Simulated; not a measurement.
## Ag (P6_3/mmc, 2 atoms in the cell): vibrational entropy S against temperature, fitted and tested on a withheld row

This is not the structure that Ag takes at ambient pressure and room temperature (fcc); it is a model or a phase of other conditions.

System: Ag (P6_3/mmc, 2 atoms in the cell), 2 Ag in the cell. Cell as run: a = 2.866, b = 2.866, c = 4.698 Å, angles 90.0, 90.0, 120.0°, 2 atoms. From the study “Lattice dynamics of Ag (P6_3/mmc, 2 atoms in the cell)”.

Method: DFT PBEsol, scalar-relativistic, plane waves, PAW; PAW set soft_1. Settings shared by all rows: cutoff 420 eV, 18×18×12 k-mesh, 6×6×4 q-mesh, Methfessel-Paxton occupations, smearing width 0.2 eV, PAW set soft 1. The program's warnings: eigensolver not converged. A phonon run warned that its eigensolver left some bands unconverged in a pass. These are harmonic frequencies at zero temperature: anharmonic shifts, linewidths and thermal expansion are left out.

Harmonic thermodynamic functions per atom, from the density of states. Interpolated from a 6×6×4 q mesh.

The table, with one value held back:

| temperature (K) | vibrational entropy S (J/mol-atom/K) |
| --- | --- |
| 0 | 0.00 |
| 50 | 5.74 |
| 100 | 16.83 |
| 200 | 32.08 |
| 300 | 41.78 |
| 400 | 48.81 |
| 500 | ? |
| 600 | 58.82 |
| 700 | 62.64 |
| 800 | 65.96 |
| 900 | 68.88 |
| 1000 | 71.50 |

Choose a law, fit it, and give the withheld vibrational entropy S (temperature = 500 K).

**Law.** At high temperature the harmonic entropy is S = 3R [ln(T/θ₀) + 1] + b/T², with kθ₀ the geometric mean of ħω, so S − 3R ln T is a straight line in 1/T² (3R = 24.943 J/(mol K), T in K). Only rows from 300 K up are used. In symbols, S − 3R ln T = c0 + c1 (10⁴/T²), with vibrational entropy S in J/mol-atom/K.

**Fit.** Least squares on 7 rows: the means are 0.0371096 for 10⁴/T² and -100.716 for S − 3R ln T; the sums about the means are Sxx = 0.00829651 and Sxy = 0.0252831. So c1 = Sxy/Sxx = 3.0474 and c0 = -100.716 − c1 × 0.0371096 = -100.829.

| temperature (K) | 10⁴/T² | S − 3R ln T | computed | fit | computed − fit |
| --- | --- | --- | --- | --- | --- |
| 300 | 0.11111 | -100.4917 | 41.78 | 41.781 | -0.001 |
| 400 | 0.0625 | -100.6375 | 48.81 | 48.809 | 0.001 |
| 600 | 0.027778 | -100.7412 | 58.82 | 58.817 | 0.003 |
| 700 | 0.020408 | -100.7662 | 62.64 | 62.639 | 0.001 |
| 800 | 0.015625 | -100.7769 | 65.96 | 65.956 | 0.004 |
| 900 | 0.012346 | -100.7949 | 68.88 | 68.883 | -0.003 |
| 1000 | 0.01 | -100.8029 | 71.50 | 71.504 | -0.004 |

The intercept is 3R (1 − ln θ₀), so θ₀ = exp(1 − c0/3R) = 155 K, or 108 cm⁻¹.

**Prediction.** At temperature = 500 K, 10⁴/T² = 0.04, the fit gives S − 3R ln T = -100.7071, so the law predicts 54.306 J/mol-atom/K. The computed value is 54.31 J/mol-atom/K, within one unit of its last digit of the prediction. The row lies between fitted rows, so this is an interpolation.

Measured cost: 20 min on 4 threads of Intel Xeon 6975P-C (Granite Rapids), shared host (DFPT phonons, PBEsol, Ag, 2 atoms, k-mesh 18×18×12, cutoff 420 eV, q-mesh 6×6×4).

[Hosts, paths, dates, database ids (printed as entryN), source tags and the programs' standing remarks are cut or masked in the printed files.]
